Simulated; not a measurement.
# ZnO (P6_3mc): H_O, q = −1, part 2 of 2

Aim: the structure, spin and electronic states of H_O in ZnO (P6_3mc) with charge −1. The model is a cell of 72 host atoms with 1 O taken out and 1 H put in.

Plane-wave PAW DFT, r2SCAN and HSE06; relaxation and single points of a defect supercell at fixed charge in a uniform background.

So far. Step 3 (Single point): Under r2SCAN at the first k-point of a 2×2×2 shifted mesh, the highest filled state is spread over 66 of 72 atoms, and the lowest empty one, 0.71 eV above it, is spread over 49 of 72 atoms.

## (4) Relaxing the atoms, HSE06

Level of this step: plane-wave PAW DFT, HSE06; relaxation of all atoms of a supercell at fixed charge in a uniform background; PAW set soft_1.

A change of functional changes the forces, most of all where a carrier localises, so the structure is relaxed again under HSE06.

The sampling is now one point at (¼, ¼, ¼).

Contents of qm1.hrelax/input.yaml:

```yaml
crystal:
  checkpoint: "../qm1.relax.run"
  host: checkpoint
total_charge: -1
basis:
  ecutwfc: 420
  xc_grid: 2
hamiltonian:
  xc: hse06
  pseudopotentials: { kind: paw, paw: { folder: soft_1 } }
kpoints:
  mp_grid: { grid: [1, 1, 1], shift: [0.25, 0.25, 0.25] }
scf:
  occupations: { method: fixed }
  max_iter: 60
output:
  forces: true
  charged_corrections:
    epsilon: [5.3, 5.3, 5.34]
    static_epsilon: [10.11, 10.11, 10.97]
    defect_position: [0.555556, 0.444444, 0.439946]
relax:
  f_tol: 0.03
  max_steps: 40
  escape_saddle: false
checkpoint:
  write: "../qm1.hrelax.run"
  compress: false
  write_wavefunctions: true
  write_every: 100000
```

The run is started by

```bash
$ dft run input.yaml --threads 32 --pin off --max-ram 84787MiB --backend cuda --events-out ev --progress --plain --runs-dir out --max-vram 78GiB
```

Numbers of over 12 decimals in the logs are rounded to 6 here.

The log of the run:

```text
[...]
Warning: kpoints.mp_grid.shift: disabling space-group detection — at a shift other than 0 and half a step a hybrid functional's run that is held to the crystal's symmetry can end above its lowest state, and by default nothing tells of it, so the full k-mesh [...]
[...]
exact exchange: scf.exx.singularity resolves to wigner_seitz, which cuts the screened interaction at the faces of the exchange supercell's Wigner-Seitz cell, so that each pair interacts once, at the shortest of its separations (the periodic images that this [...]
[...]
davidson cushion auto → on  (no smearing: the cushion is to keep the highest requested band from converging to the state above it; pin scf.eigensolver.cushion to override)
[...]
Crystal: 72 atoms, lattice volume = 850.248 Å³
Basis set: ecut = 420 eV, 16571 PW (Γ), exchange–correlation on 144×144×144 points (8 copies of the dense FFT grid, shifted against one another)
[...]
Free energy (F): -139358.825805 eV
[...]
Internal energy: -139358.825805 eV  (E = F + TS)
E sigma→0 (E₀):  -139358.825805 eV
Fermi energy:    9.454125 eV
[...]
--- Forces (eV/Å), atoms counted from 1 ---
  atom   1  Zn     0.00038947     0.00204040    -0.00265247
  atom   2  Zn     0.00034508    -0.00031376    -0.00138334
  [... 4 atoms left out ...]
  [... 66 more lines of this table ...]
  max |Σ_I F_I| component: 3.43e-4 eV/Å
[...]
--- Band table (eV) ---
[...]
guard bands above this table: 36 of the run's 394 bands. The solve was not asked for them (output.publish_guard_bands: true or output.eigenvalues: true publishes all)
--- Relaxed structure (3 steps of the walk, 3 accepted, 0 SCFs on fresh bases) ---
  F+E_penalty+E_count = -139358.82580456 eV   max|allowed force component| = 9.818e-3 eV/Å
  atoms:
    - { symbol: Zn, position: [0.219491, 0.108407, 0.249674] }
    - { symbol: Zn, position: [0.111301, 0.220933, -0.000717] }
    [... 4 atoms left out ...]
  [... 66 more lines of this table ...]
```

Elapsed: 20 s, on 1 × NVIDIA GB200 with 32 threads of Arm Neoverse V2, shared host; peak memory 2.5 GiB.

Step by step:

```tsv
step	energy less that of the first step (eV)	largest force component (eV/Å)
1	0.0000	0.0843
2	-0.0017	0.0422
3	-0.0024	0.0098
```

The atoms that moved most (Å):

```tsv
atom	dx	dy	dz	length
Zn33	0.000	0.002	-0.017	0.017
Zn30	0.000	-0.014	0.005	0.015
Zn38	-0.011	0.005	0.005	0.013
Zn62	0.008	0.003	0.003	0.009
```

The largest force component ends at 0.0098 eV/Å, within the tolerance of 0.03 eV/Å. The energy fell by 0.00 eV.

Neighbours of H35 at the end:

```tsv
atom	distance (Å)
Zn30	1.985
Zn62	2.020
Zn33	2.021
Zn38	2.045
O32	3.146
O60	3.158
O36	3.172
O28	3.183
O40	3.187
O64	3.190
O59	3.198
O27	3.199
O11	3.208
O3	3.209
O43	3.228
O67	3.228
```

## (5) Levels and charges at this geometry

This run also reports how far each state near the gap is spread.

Contents of qm1.hyb/input.yaml:

```yaml
crystal:
  checkpoint: "../qm1.hrelax.run"
  host: checkpoint
total_charge: -1
basis:
  ecutwfc: 420
  xc_grid: 2
hamiltonian:
  xc: hse06
  pseudopotentials: { kind: paw, paw: { folder: soft_1 } }
kpoints:
  mp_grid: { grid: [1, 1, 1], shift: [0.25, 0.25, 0.25] }
scf:
  occupations: { method: fixed }
  max_iter: 60
output:
  forces: true
  charged_corrections:
    epsilon: [5.3, 5.3, 5.34]
    static_epsilon: [10.11, 10.11, 10.97]
    defect_position: [0.555556, 0.444444, 0.439946]
  eigenvalues: true
  eigenstates: { localisation: true }
checkpoint:
  read: "../qm1.hrelax.run"
  write: "../qm1.hyb.run"
  compress: false
  write_wavefunctions: false
  write_every: 100000
```

The log of the run:

```text
[...]
GPU FFT provider: cuFFT
GPU libraries: cuBLAS 13.8.1, cuFFT 12.4.0, cuSOLVER 12.3.2
[...]
Crystal: 72 atoms, lattice volume = 850.248 Å³
Basis set: ecut = 420 eV, 16571 PW (Γ), exchange–correlation on 144×144×144 points (8 copies of the dense FFT grid, shifted against one another)
Bands: 394, of which v1, the nominal top of the filled ones, is band 322 counted from 1 (321 counted from 0)
Symmetry: 1 space group operations
k-points: 1
[...]
GPU buffer pool allocated for 373248 grid points (all kernels)
[...]
Exchange kernel: α = 0.2500, screened, ω = 0.2079 Å⁻¹, Wigner–Seitz truncation, v(0) = 881.5643 eV·Å³, q-mesh 1×1×1, nearest image of the exchange supercell L = 9.70 Å, pair-density grid 45×45×50, without the augmentation charges, whose exchange is taken in [...]
Frozen-core exchange: fock
[...]
SCF iter   2: F=-139358.825805 eV  HF=-139358.825805 eV  |Δ(HF+E_count)|=  2.91e-11  Δρ=2.53e-7  dr2=4.27e-10 sched 1.00e-12)  Hψ=867
SCF 1 converged in 2 iterations: F = -139358.825805 eV  dr2 = 4.27e-10
  Residual-converged pass: ⟨swp⟩=2.0  Hψ=497  notcnv=0  max |occ|·‖R‖ = 6.3e-6 eV (tolerance 6.7e-6 eV)  dr2=4.36e-10  dr2_onsite=3.56e-11  max |Δocc| = 0.0e0
[...]
hybrid outer 1: dexx = +6.366e-11 eV, tail = 9.37e-10 eV
[...]
SCF 2 converged in 2 iterations: F = -139358.825805 eV  dr2 = 5.54e-10
[...]
WARN: the filled states extend beyond the cell (their overlap across the Brillouin zone is 0.070, against 0 in a metal and nearly 1 for localised states). With one k-point a hybrid's gap, moments and forces can then be wrong. [...]
[...]
Free energy (F): -139358.825805 eV
[...]
Internal energy: -139358.825805 eV  (E = F + TS)
E sigma→0 (E₀):  -139358.825805 eV
Fermi energy:    9.454125 eV
[...]
--- Forces (eV/Å), atoms counted from 1 ---
  atom   1  Zn     0.00042910     0.00208036    -0.00263759
  atom   2  Zn     0.00033781    -0.00030705    -0.00137246
  [... 4 atoms left out ...]
  [... 66 more lines of this table ...]
  max |Σ_I F_I| component: 1.66e-5 eV/Å
[...]
--- Band table (eV) ---
[...]
```

Wall time 7.9 s (1 × NVIDIA GB200 with 32 threads); peak memory 2.6 GiB; 40 s of CPU time.

Under HSE06 at one point at (¼, ¼, ¼), the highest filled state is spread over 66 of 72 atoms, and the lowest empty one, 0.96 eV above it, is spread over 50 of 72 atoms.

## (6) Outcome

```yaml
charge: −1
total_moment: none, the run has no spin polarisation
energy_gained_in_the_first_finished_relaxation_of_this_state_as_set_up: 1.14 eV, from the randomly displaced start
largest_displacement_from_the_ideal_sites_hse06: 0.07 Å, counted against the far atoms
neighbours_of_h35_hse06: Zn 1.98, Zn 2.02, Zn 2.02, Zn 2.05, O 3.15, O 3.16, O 3.17, O 3.18, O 3.19, O 3.19, O 3.20, O 3.20, O 3.21, O 3.21 Å
move_of_h35_off_its_site: 0.01 Å
highest_filled_state_at_the_first_k_point_r2scan_2x2x2_shifted_mesh: spread over 66 of 72 atoms
lowest_empty_state_at_the_first_k_point_r2scan_2x2x2_shifted_mesh: 0.71 eV above it, spread over 49 of 72 atoms
highest_filled_state_at_the_first_k_point_hse06_one_point_at: spread over 66 of 72 atoms
lowest_empty_state_at_the_first_k_point_hse06_one_point_at: 0.96 eV above it, spread over 50 of 72 atoms
```

**Reading.** At charge −1 the cell relaxes by 1.14 eV from its start (a figure that depends in part on that start) in its first finished relaxation; after the last one (HSE06) atoms stand up to 0.07 Å from the ideal sites; at the first k-point (r2SCAN, 2×2×2 shifted mesh) the highest filled state is spread over 66 of 72 atoms and the lowest empty one lies 0.71 eV above it. The energy fell by 1.140 eV from the randomly displaced start; against the sites as typed, O60 ends farthest off, by 0.06 Å, once the mean shift is taken out. Under r2SCAN at a 2×2×2 shifted mesh the largest force component on this structure is 0.13 eV/Å, so it isn't at rest in these settings. Under r2SCAN at a 2×2×2 shifted mesh, the place-levels run that reads this state adds a band-filling term of -1.95 eV, which it does where it finds carriers beyond a band edge of the host. Under HSE06, first to last step the energy falls by 0.002 eV; the largest move, 0.017 Å, is that of Zn33. Keep in mind (HSE06 results): one k-point off the zone centre stands for the whole zone.

[Logs are printed without paths, hosts, clocks, repeated set-up lines and the standing remarks that a program may print on its own settings, such as how far it seeks lower states.]

[Hosts, paths, dates, database ids (printed as entryN), source tags and the programs' standing remarks are cut or masked in the printed files.]

[A defect's name tells the site on which it was built; relaxed atoms can leave that site.]

[For some hosts the program warned that the k-mesh of the response run may be too coarse for force constants and the static dielectric constant; such warnings are not shown here.]
